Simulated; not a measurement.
# The vacancy V_O in Al2O3 (R-3c) at charge +2, part 2 of 2

Aim: the structure, spin and electronic states of V_O in Al2O3 (R-3c) with charge +2. The model is a cell of 80 host atoms with 1 O taken out.

Plane-wave PAW DFT, PBEsol; relaxation and single points of a defect supercell at fixed charge in a uniform background.

So far: Set-up; Geometry, PBEsol.

**3. Levels and charges at this geometry**

Level of this step: plane-wave PAW DFT, PBEsol; single point of a charged defect supercell on the structure relaxed with PBEsol.

The relaxed structure is kept and the sampling changed to a 2×2×2 shifted mesh. This run also reports how far each state near the gap is spread.

The sampling is now a 2×2×2 shifted mesh.

The input, qp2.point/input.yaml:

```yaml
crystal:
  checkpoint: "../qp2.relax.run"
  host: checkpoint
total_charge: 2
basis:
  ecutwfc: 420
  xc_grid: 2
hamiltonian:
  xc: pbesol
kpoints:
  mp_grid: { grid: [2, 2, 2], shift: [0.5, 0.5, 0.5] }
scf:
  occupations: { method: fermi_dirac, width: 0.01 }
  max_iter: 80
output:
  forces: true
  eigenvalues: true
  charged_corrections:
    epsilon: [3.3, 3.3, 3.26]
    static_epsilon: [9.72, 9.72, 11.81]
    defect_position: [0.625, 0.278073, 0.471927]
  eigenstates: { localisation: true }
  populations: true
  band_densities: [{ bands: [v1, v1] }, { bands: [c1, c1] }]
  write_density: true
  write_potential: true
  volumetric_format: npy
checkpoint:
  read: "../qp2.relax.run"
  write: "../qp2.point.run"
  compress: false
  write_wavefunctions: false
  write_every: 100000
```

The run is started by

```
dft run input.yaml --threads 8 --pin off --max-ram 22609MiB --backend cpu --events-out ev --progress --plain --runs-dir out
```

Numbers of over 12 decimals in the logs are rounded to 6 here.

What it wrote:

```text
[...]
crystal.checkpoint: the structure is that of <dir>, a `relax` run, at its step 6: its result, under pbesol at a charge of 2 e; 79 atoms read, 0 with a starting moment; crystal.structure_sha256 for this input is
[...]
Crystal: 79 atoms, lattice volume = 684.980 Å³
Basis set: ecut = 420 eV, 13367 PW (Γ), exchange–correlation on 144×144×144 points (8 copies of the dense FFT grid, shifted against one another)
Bands: 267, of which v1, the nominal top of the filled ones, is band 188 counted from 1 (187 counted from 0)
Symmetry: 1 space group operations
[...]
k-points: 4 of 8 (time reversal used)
[...]
Stability of the state it starts from, as read at its close in the unpolarized treatment: not read negative (Ritz values of 1 − χ₀K, real part plus size of imaginary part, from 1.1 to 1.5, by its mixing steps under no symmetry)
[...]
iter 1 solved again at ethr=3.67e-7 eV; its pass at ethr=3.10e-3 eV (dr2=1.38e-3 eV) is discarded
[...]
SCF iter   6: F=-43286.408151 eV  HF=-43286.408151 eV  |F-HF|=1.24e-8  |Δ(HF+E_count)|=   1.65e-7  Δρ=2.16e-6  dr2=3.24e-8  ethr=2.66e-11  ⟨swp⟩=17.0  Hψ=8697  notcnv=0
SCF 1 converged in 6 iterations: F = -43286.408151 eV  dr2 = 3.24e-8
[...]
SCF converged after 6 iterations
Free energy (F): -43286.408151 eV
[...]
Internal energy: -43286.408151 eV  (E = F + TS)
E sigma→0 (E₀):  -43286.408151 eV
Fermi energy:    9.232039 eV
[...]
--- Forces (eV/Å), atoms counted from 1 ---
  atom   1  Al     0.00288370    -0.00368850     0.01057174
  atom   2  Al     0.02953387    -0.00263561     0.00509767
  [... 13 atoms left out ...]
  atom  16  O      0.00319115    -0.00960323    -0.00134899
  [... 1 atom left out ...]
  atom  18  O     -0.01104825     0.00194610    -0.00620546
  [... 22 atoms left out ...]
  atom  41  Al    -0.01408164    -0.03010751    -0.00793164
  [... 3 atoms left out ...]
  atom  45  O      0.02033079     0.00384633    -0.00720251
  [... 6 atoms left out ...]
  atom  52  Al    -0.00864406     0.01437482     0.01418357
  atom  53  Al    -0.00936991     0.01960389    -0.01311633
  [... 2 atoms left out ...]
  atom  56  O     -0.01386793    -0.01593091     0.00590506
  atom  57  O      0.00527674     0.01280536     0.00925888
  [... 21 atoms left out ...]
  atom  79  O      0.00786415    -0.00688943     0.00154461
  max |Σ_I F_I| component: 7.48e-6 eV/Å
[...]
F Makov-Payne    = n/a  (the rows are of the electrons' constant alone; dft place-levels tells what screens the charge)
[...]
--- Band table (eV) ---
[...]
[... further k-points left out ...]
--- Löwdin populations: 79 sites ---
  site symbol       q [e]
     0     Al      1.7095
     1     Al      1.7016
  [... 13 atoms left out ...]
    15      O      6.7527
  [... 1 atom left out ...]
    17      O      6.7486
  [... 22 atoms left out ...]
    40     Al      1.7017
  [... 3 atoms left out ...]
    44      O      6.7679
  [... 6 atoms left out ...]
    51     Al      1.6983
    52     Al      1.6984
  [... 2 atoms left out ...]
    55      O      6.7679
    56      O      6.7486
  [... 21 atoms left out ...]
    78      O      6.7527
  spilling = 0.008010 (of n_electrons = 376.000000)
--- Band densities, each state counted as filled ---
  window                                       electrons  max residual (eV)  cut levels
  bands: [v1, v1]                               2.000000             3.2e-9           0
  bands: [c1, c1]                               2.000000             1.6e-4           0
```

Wall time 35 s (8 threads of Arm Neoverse V2, shared host); peak memory 3.6 GiB.

Under PBEsol at a 2×2×2 shifted mesh the largest force component on this structure is 0.03 eV/Å.

From eigenstates.tsv, first k-point; energies on the run's zero. The participation number counts the atoms that a state is spread over, of 79; bands count from 0.

```tsv
spin	band	energy (eV)	occupation	participation	largest share on	share
both	182	7.167	2.00	34.7	O17	0.06
both	183	7.176	2.00	36.1	O27	0.06
both	184	7.219	2.00	36.6	O29	0.06
both	185	7.245	2.00	30.4	O66	0.07
both	186	7.358	2.00	42.1	O69	0.04
both	187	7.371	2.00	42.2	O68	0.04
both	188	11.090	0.00	12.3	Al2	0.16
both	189	13.963	0.00	75.2	Al2	0.02
both	190	14.793	0.00	11.7	Al2	0.19
both	191	15.252	0.00	48.3	Al2	0.06
both	192	15.401	0.00	20.9	Al52	0.10
```

Under PBEsol at the first k-point of a 2×2×2 shifted mesh, the highest filled state is spread over 42 of 79 atoms, and the lowest empty one, 3.72 eV above it, is spread over 12 of 79 atoms.

Löwdin populations of the atoms near the centre, and their excess over far atoms of the same element, which can also hold differences between inequivalent host sites (the log counts sites from 0):

```tsv
atom	distance from the centre (Å)	electrons	excess
Al41	2.14	1.702	-0.015
Al2	2.15	1.702	-0.015
Al53	2.16	1.698	-0.019
Al52	2.16	1.698	-0.019
O79	2.42	6.753	-0.017
O16	2.43	6.753	-0.017
O57	2.56	6.749	-0.021
O18	2.57	6.749	-0.021
```

Smooth density of the highest filled band in the ac plane at fractional y = 0.278, through the centre, with atoms of Al and O within 0.45 Å of it.

Ten steps, logarithmic in the rise over the least value, from '_' (0.000 Å⁻³) to '@' (0.057 Å⁻³), each cell a mean:
```
__..++@@%%==..__..--##%%**--..__::##@@**::__..--**%%%%++::
____::**%%**--..__..--++++--..__..--####++::....--++++==::
____..::====--::____..::::..______..--====::..__....::..__
..::......::::..______________....____..::....____________
::----::..________________....::--::..________________....
..--====::________________....::----::..__________........
____--==--..____________________..----..____________..____
____..::--::______________________..::..__________________
________........::....____________......____....__________
..::::::______::--==--..__________________..::==--::______
..==**++--..__..--++**==..__________________--++##++::____
__--##%%**::____..==##**--..________________..==####++::__
____--%%##--____..--****==::__________________::++**++::__
____::**%%**--..__..--====::____________________::----::__
______--++++==::____........______________________....____
....____..::::..______________..__________________________
..::::..____________________..::::..____________________..
..::::::..__________....____....::::..__________....______
____..::..____________..________..::::..__________....____
______......________________________....____________....__
______________......______________________..::::..________
__..::..______..--==--..______..::....____..--====--..____
..--====::____..--**##++::____::==++--..__..--**%%##==..__
__--**%%++::____::**@@%%++::__::++%%##--____..++@@@@##==..
```
Columns run along a (10.3 Å), rows up along c (10.3 Å). Atoms in or near the plane, at fractional coordinates: Al at (0.32, 0.32), O at (0.12, 0.47), Al at (0.32, 0.82), O at (0.38, 0.53), O at (0.13, 0.97), Al at (0.85, 0.30), O at (0.87, 0.03), Al at (0.82, 0.83), O at (0.87, 0.52), O at (0.62, 0.97).

Smooth density of the lowest empty band in the ac plane at fractional y = 0.278, through the centre, with atoms of Al and O within 0.45 Å of it.

Ten steps, logarithmic in the rise over the least value, from '_' (0.00 Å⁻³) to '@' (0.17 Å⁻³), each cell a mean:
```
______....____________..__________::::..__________________
________....________________________::..__________________
__________________________________________________________
__________________________________________________________
__________________________________________________________
______________________________....________________________
______________________________..::::..____________________
__________________________..::::::::..____________________
__________....________..::==++++**++++--..________________
__________..::..__..::..--++######%%##**==..______::....__
______..__..::--::::++==--**%%%%@@@@@@%%##==::==::::--::..
....::----....----::++##++++%%@@@@@@@@@@%%**--++**------::
....--====--..::::::::**++--##%%@@@@@@@@@@%%**--**++::::::
..__..::..::........__..::..==##%%@@@@@@@@@@%%**::--::__..
__________________..________..==**##%%@@@@@@@@%%++....____
______________________________..::++**##%%%%%%%%++::______
______________________________::::..--++****####++::..____
________________________________::::__..--====++==..______
____________________________....____..____..::::..________
______________________________....________________________
__________________________________..______________________
__________________________________________________________
__________________________________________________________
____....__________________________::::____________________
```
Columns run along a (10.3 Å), rows up along c (10.3 Å). Atoms in or near the plane, at fractional coordinates: Al at (0.32, 0.32), O at (0.12, 0.47), Al at (0.32, 0.82), O at (0.38, 0.53), O at (0.13, 0.97), Al at (0.85, 0.30), O at (0.87, 0.03), Al at (0.82, 0.83), O at (0.87, 0.52), O at (0.62, 0.97).

Valence density in the ac plane at fractional y = 0.278, through the centre, with atoms of Al and O within 0.45 Å of it. It is the smooth field of the valence electrons, not physical close to the nuclei.

Ten steps, logarithmic in the rise over the least value, from '0' (0.0 e/Å³) to '9' (6.9 e/Å³), each cell a mean:
```
35899753357764346999633467753
23579864234554224688743245543
22245654212333222356543123332
33212333211222322122332111223
44421111111223344321111111223
45542100122233455531001122233
34553200012233345543100112222
23443211111222224443211111222
12222222221111112233222211111
23332223454311100112234443211
35664323577632100001135676422
46898533478863100000124688642
35899753357764210000012477753
23578863234554210000001345543
22245654212333221000001123332
33222333211222332100001111223
44431111111223444320001122223
45543100122223355531000122323
34554210012222235542100112333
23444311011122223333211111222
22233222221111122222222221111
23332223443211233332234443211
35664323566532346653234676422
36898533478753357986434688643
```
Columns run along a (10.3 Å), rows up along c (10.3 Å). Atoms in or near the plane, at fractional coordinates: Al at (0.32, 0.32), O at (0.12, 0.47), Al at (0.32, 0.82), O at (0.38, 0.53), O at (0.13, 0.97), Al at (0.85, 0.30), O at (0.87, 0.03), Al at (0.82, 0.83), O at (0.87, 0.52), O at (0.62, 0.97).

From the caveats of place-levels on the PBEsol run of this state at a 2×2×2 shifted mesh, each cut to its opening words:

- charge +2: it parts from the run that its charge is read beside by 2 carriers, of which the mean alone is read, by its potential at epsilon [3.3, 3.3, 3.26], taken for [...]
- charge +2: its displacements don't fall off away from the defect: farther atoms stand 0.016 Å off the host's places

**4. Results**

```yaml
charge: +2
total_moment: none, the run has no spin polarisation
energy_gained_in_the_first_finished_relaxation_of_this_state_as_set_up: 4.59 eV, from the randomly displaced start
largest_displacement_from_the_ideal_sites: 0.29 Å
atoms_nearest_to_the_centre: Al 2.14, Al 2.15, Al 2.16, Al 2.16, O 2.42, O 2.43 Å
correction_by_place_levels_image_charge_and_alignment_pbesol: 0.60 eV
highest_filled_state_at_the_first_k_point: spread over 42 of 79 atoms
lowest_empty_state_at_the_first_k_point: 3.72 eV above it, spread over 12 of 79 atoms
```

**Reading.** At charge +2 the cell relaxes by 4.59 eV from its start (a figure that depends in part on that start) in its first finished relaxation; after the last one (PBEsol) atoms stand up to 0.29 Å from the ideal sites; at the first k-point the highest filled state is spread over 42 of 79 atoms and the lowest empty one lies 3.72 eV above it. place-levels (PBEsol) holds charge +2 at 0 μB, and puts (+2/+1) at 2.35 eV above the valence top, with a gap of 6.03 eV. The energy fell by 4.587 eV from the randomly displaced start; against the sites as typed, Al41 ends farthest off, by 0.29 Å, once the mean shift is taken out. Against a neutral run at the same places, place-levels reads the difference in charge as narrow (1.11 Å where it is widest against the cell, wide from 1.36 Å); the carrier so read can be that of either run. Keep in mind: PBEsol makes the gap too small and tends to spread out bound carriers.

[Logs are printed without paths, hosts, clocks, repeated set-up lines and the standing remarks that a program may print on its own settings, such as how far it seeks lower states.]

[Hosts, paths, dates, database ids (printed as entryN), source tags and the programs' standing remarks are cut or masked in the printed files.]

[A defect's name tells the site on which it was built; relaxed atoms can leave that site.]

[For some hosts the program warned that the k-mesh of the response run may be too coarse for force constants and the static dielectric constant; such warnings are not shown here.]
